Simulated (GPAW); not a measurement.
## LiF (Griceite): converging an optical spectrum

Aim: the local-field cutoff that the static response and the spectrum of LiF (Griceite) need.

Calculated with GPAW 26.7.0; DFT, PBE, plane-wave PAW (GPAW data sets), scalar-relativistic, RPA, optical limit.

## Step 1: Set-up

Symmetry: Fm-3m, No. 225, cubic system. The conventional cell has a = 4.028 Å, b = 4.028 Å, c = 4.028 Å, α = 90.00°, β = 90.00°, γ = 90.00°. Nearest to F lie 6 Li at 2.01 Å. Nearest to Li lie 6 F at 2.01 Å. Farther neighbours and most contacts between anions are not listed.

Coordinates:

```cif
data_structure
_symmetry_space_group_name_H-M 'Fm-3m'
_symmetry_Int_Tables_number 225
_cell_length_a 4.0280
_cell_length_b 4.0280
_cell_length_c 4.0280
_cell_angle_alpha 90.000
_cell_angle_beta 90.000
_cell_angle_gamma 90.000
_cell_volume 65.35
loop_
_atom_site_label
_atom_site_type_symbol
_atom_site_symmetry_multiplicity
_atom_site_Wyckoff_symbol
_atom_site_fract_x
_atom_site_fract_y
_atom_site_fract_z
_atom_site_occupancy
F1 F 4 b 0.50000 0.00000 0.00000 1
Li1 Li 4 a 0.00000 0.00000 0.00000 1
```

## Step 2: Spectrum

Transitions between filled and empty bands, summed over the zone, give the optical response, so mesh, band count and broadening shape it.

The size of the dielectric matrix is changed.

File df.py:

```python
from gpaw.response.df import DielectricFunction

df = DielectricFunction('full.gpw', frequencies={'type': 'nonlinear', 'domega0': 0.03, 'omega2': 8},
                        ecut=20,
                        eta=0.12,
                        nbands=17,
                        txt='df.txt')
for direction in ['x']:
    df.get_dielectric_function(xc='RPA', direction=direction, filename=f'df_{direction}.csv')
```

Started as:

```bash
$ OMP_NUM_THREADS=1 python df.py
```

Numbers of over 12 decimals in the logs are rounded to 6 here.

What it wrote:

```text
Using integrator: PointIntegrator
NonLinearFrequencyDescriptor(from 0.000 to 72.254 eV, 509 points)
Nonperiodic BCs:  [False False False]
Using integrator: PointIntegrator
NonLinearFrequencyDescriptor(from 0.000 to 72.254 eV, 509 points)
Nonperiodic BCs:  [False False False]

Calculating chi0 body with:
    Ground state adapter containing:
    Number of spins: 1
    Number of kpoints: 4913
    Number of irreducible kpoints: 165
    Number of completely occupied states: 4
    Number of partially occupied states: 4

    Linear response parametrization:
    q_c: [0.0, 0.0, 0.0]
[...]
Calculating chi0 optical extensions with:
    Ground state adapter containing:
    Number of spins: 1
    Number of kpoints: 4913
    Number of irreducible kpoints: 165
    Number of completely occupied states: 4
    Number of partially occupied states: 4

    Linear response parametrization:
    Number of frequency points: 509
    Planewave cutoff: 20.0
    Number of bands: 17
    Number of planewaves: 1
    Broadening (eta): 0.12
Integrating chi0 head and wings.

Symmetries of q_c:
    Direct symmetries (Uq -> q): 48
    Indirect symmetries (TUq -> q): 0
In total 48 allowed symmetries.

165 groups of equivalent kpoints. 96.641563% reduction.

Integral kind: spectral function wings
```

Wall time 4.9 s (1 thread of Arm Neoverse V1, shared host); peak memory 0.17 GiB.

Values under the direct gap are tails of Lorentzian lines. Im ε, E ∥ x against photon energy; read off at these points:

```
photon energy (eV)  Im ε, E ∥ x
             0.000            0
             0.250       2.7e-4
             0.500       5.4e-4
             0.750       8.2e-4
             1.000      0.00109
             1.250      0.00138
             1.500      0.00167
             1.750      0.00197
             2.000      0.00227
             2.250      0.00259
             2.500      0.00293
             2.750      0.00328
             3.000      0.00365
             3.250      0.00403
             3.500      0.00445
             3.750      0.00489
             4.000      0.00537
             4.250      0.00588
             4.500      0.00644
             4.750      0.00705
             5.000      0.00772
             5.250      0.00847
             5.500      0.00929
             5.750       0.0102
             6.000       0.0113
             6.250       0.0125
             6.500       0.0139
             6.750       0.0156
             7.000       0.0175
             7.250       0.0199
             7.500       0.0229
             7.750       0.0267
             8.000       0.0318
             8.250       0.0391
             8.500       0.0506
             8.750       0.0727
             9.000        0.143
             9.250        0.348
             9.500        0.538
             9.750        0.704
            10.000        0.777
            10.250         1.03
            10.500         1.19
            10.750         1.47
            11.000         2.29
            11.103         2.55
            11.250         2.35
            11.500         2.44
            11.556         2.46
            11.750         2.15
            12.000         2.10
            12.250         1.64
            12.500         1.82
            12.750         1.62
            13.000         1.37
            13.250         1.25
            13.500         1.26
            13.750         1.18
```

The Im ε, E ∥ x has its highest peak at 11.1 eV. 

## Step 3: Local-field cutoff

This series holds local fields. The dielectric matrix grows with this cutoff, and its cost grows faster.

df.py: that of step 2 with these lines changed.

```diff
@@ -3,3 +3,3 @@
 df = DielectricFunction('full.gpw', frequencies={'type': 'nonlinear', 'domega0': 0.03, 'omega2': 8},
-                        ecut=20,
+                        ecut=35,
                         eta=0.12,
```

The other runs of the series differ from it in this setting alone.

```
local-field cutoff  electronic dielectric constant ε∞, mean over x, y and z (by symmetry where fewer were run)  against the last (%)  main peak (eV)  curve against the last (%)   time  memory (GiB)
             20 eV                                                                                       2.003                 +4.79           11.11                        14.5  4.9 s          0.17
             35 eV                                                                                       1.941                 +1.55           11.11                        15.0    5 s          0.17
             50 eV                                                                                        1.93                 +0.97           11.11                        15.8    5 s          0.18
             90 eV                                                                                       1.928                 +0.86           11.13                        11.8  5.1 s          0.19
            110 eV                                                                                       1.921                 +0.49           11.57                         6.0  5.7 s          0.23
            140 eV                                                                                       1.919                 +0.38           11.58                         4.3    6 s          0.25
            180 eV                                                                                       1.915                 +0.18           11.59                         2.0  7.2 s          0.35
            230 eV                                                                                       1.911                 +0.00           11.60                         0.0   10 s           0.6
```

The curve's departure is the area between Im ε of a run and of the last, over the area under the last, as far as both reach. Times are for 1 thread of Arm Neoverse V1, shared host.

The runs together. Table of Im ε by photon energy; read off at these points:

```
photon energy (eV)    20 eV   110 eV   230 eV
              0.00        0        0        0
              0.50   5.4e-4   4.9e-4   4.8e-4
              1.00  0.00109   9.9e-4   9.6e-4
              1.50  0.00167  0.00151  0.00146
              2.00  0.00227  0.00205  0.00199
              2.50  0.00293  0.00264  0.00256
              3.00  0.00365  0.00329  0.00319
              3.50  0.00445  0.00402  0.00389
              4.00  0.00537  0.00484  0.00468
              4.50  0.00644  0.00581  0.00561
              5.00  0.00772  0.00696  0.00671
              5.50  0.00929  0.00837  0.00805
              6.00   0.0113   0.0102  0.00974
              6.50   0.0139   0.0125   0.0119
              7.00   0.0175   0.0157   0.0149
              7.50   0.0229   0.0204   0.0193
              8.00   0.0318   0.0282   0.0265
              8.50   0.0506   0.0443   0.0411
              9.00    0.143    0.122    0.111
              9.50    0.538    0.454    0.405
             10.00    0.777    0.656    0.584
             10.50     1.19    0.994    0.879
             11.00     2.29     1.91     1.69
             11.10     2.55     2.23     2.02
             11.50     2.44     2.24     2.11
             11.63     2.38     2.27     2.18
             12.00     2.10     2.06     2.02
             12.50     1.82     1.84     1.85
             13.00     1.37     1.46     1.53
             13.50     1.26     1.31     1.38
```

From 50 eV on, the result stays within 1 % of the last run, at 50 % of its time. The whole curve is within 5 % from 140 eV on. The first run holds no local fields at all, since the cutoff lies under the shortest reciprocal vector.

## Step 4: Summary of results

- local-field cutoff: 50 eV (1.930, 5 s)

In words: Settings that hold the static response within 1 %: local-field cutoff: 50 eV. The cheapest run is off by 4.8 %. For the whole curve within 5 %: local-field cutoff: 140 eV. The other settings weren't varied here. Convergence concerns the numerics only. Excitons and phonon-assisted transitions are missing; PBE gaps are as a rule too small, which pulls the onset down and ε∞ up. The sum runs over mesh points, so small or evenly spaced maxima can still be ripples of the mesh. The local-field cutoff is low, so local fields may not be converged. In this version of GPAW the matrix elements of the optical limit are incomplete, which can lower ε − 1 by up to a tenth where first-row anions or d states rule, and shift it by more in d metals.

[Machine, clock and banner lines and Python warnings are left out of the logs.]

[Logs are printed without paths, hosts, clocks, repeated set-up lines and the standing remarks that a program may print on its own settings, such as how far it seeks lower states.]

[Hosts, paths, dates, database ids (printed as entryN), source tags and the programs' standing remarks are cut or masked in the printed files.]
